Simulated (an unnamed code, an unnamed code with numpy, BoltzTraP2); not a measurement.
## TaCuN2: Seebeck coefficient, 300 K against p-type doping, fitted and tested on a withheld row

System: TaCuN2, 1 Ta, 1 Cu and 2 N in the cell, space group R-3m. Cell as run: a = 6.055, b = 6.055, c = 6.055 Å, angles 29.9, 29.9, 29.9°, 4 atoms. From the study “Carriers in TaCuN2”.

Method: DFT PBEsol, scalar-relativistic, plane waves, PAW (unnamed code). Settings shared by all rows: cutoff 420 eV. A second conduction valley lies only 0.016 eV higher, about kT at 300 K or less and within the error of the functional, so it shares the electrons and the place of the minimum is not settled. Semilocal functionals usually give gaps that are too small, and light masses that are too light along with them. Spin–orbit coupling is left out, which can shift and split bands of the heavier elements.

Boltzmann transport in rigid bands with a constant relaxation time, without phonon drag. Mean of the diagonal.

The table, with one value held back:

```csv
p-type doping (cm⁻³),"Seebeck coefficient, 300 K (μV/K)"
1.000e17,574.7
1.000e18,?
3.000e18,330.1
1.000e19,231.3
3.000e19,149.2
1.000e20,79.6
3.000e20,43.6
1.000e21,66.7
```

**Question.** Choose a law, fit it, and give the withheld Seebeck coefficient, 300 K (p-type doping = 1.000e18 cm⁻³).

**Law.** For a non-degenerate semiconductor the Seebeck coefficient moves by (k/e) ln 10 = 198 μV/K for each decade of carriers, a straight line in log10 n. Only rows with |S| over 200 μV/K (a picked bound, near the onset of degeneracy) and past any maximum of |S| are used. In symbols, S = c0 + c1 log10 n, with Seebeck coefficient, 300 K in μV/K.

**Fit.** Least squares on 3 rows: the means are 18.159 for log10 n and 378.7 for the value; the sums about the means are Sxx = 2.15169 and Sxy = -366.582. So c1 = Sxy/Sxx = -170.37 and c0 = 378.7 − c1 × 18.159 = 3472.44.

```csv
p-type doping (cm⁻³),log10 n,computed,fit,computed − fit
1.000e17,17,574.7,576.15,-1.45
3.000e18,18.477,330.1,324.51,5.59
1.000e19,19,231.3,235.41,-4.11
```

The slope is -170 μV/K a decade, 86 % of the non-degenerate 198.

**Prediction.** At p-type doping = 1.000e18 cm⁻³, log10 n = 18, so the law predicts 405.78 μV/K. The computed value is 422.9 μV/K, 17.12 above the prediction (4.2 % of it). The row lies between fitted rows, so this is an interpolation.

So the prediction fails: the law follows the fitted rows but not this one.

Measured cost of this study's runs, whether or not they are used above (unnamed code, PBEsol, TaCuN2, 4 atoms, cutoff 420 eV), all on 2 threads of Intel Xeon Platinum 8259CL at 2.50GHz (Skylake/Cascade Lake), shared host:

| run | k-mesh | dense mesh | runs | wall time |
| --- | --- | --- | --- | --- |
| SCF | 6×6×6 | – | 1 | 1.7 s |
| cell relaxation | 9×9×9 | – | 1 | 18 s |
| cell relaxation | 15×15×15 | – | 2 | 42 to 65 s each |
| SCF | 15×15×15 | – | 1 | 13 s |
| SCF, dense-mesh levels and bands, from a saved state | 15×15×15 | 18×18×18 | 1 | 24 s |
| SCF and states at listed k-points, from a saved state | 15×15×15 | – | 3 | 13 to 18 s each |

[Launcher and loader lines and one remark on files are left out of these logs.]

[Logs are printed without paths, hosts, clocks, repeated set-up lines and the standing remarks that a program may print on its own settings, such as how far it seeks lower states.]

[Hosts, paths, dates, database ids (printed as entryN), source tags and the programs' standing remarks are cut or masked in the printed files.]
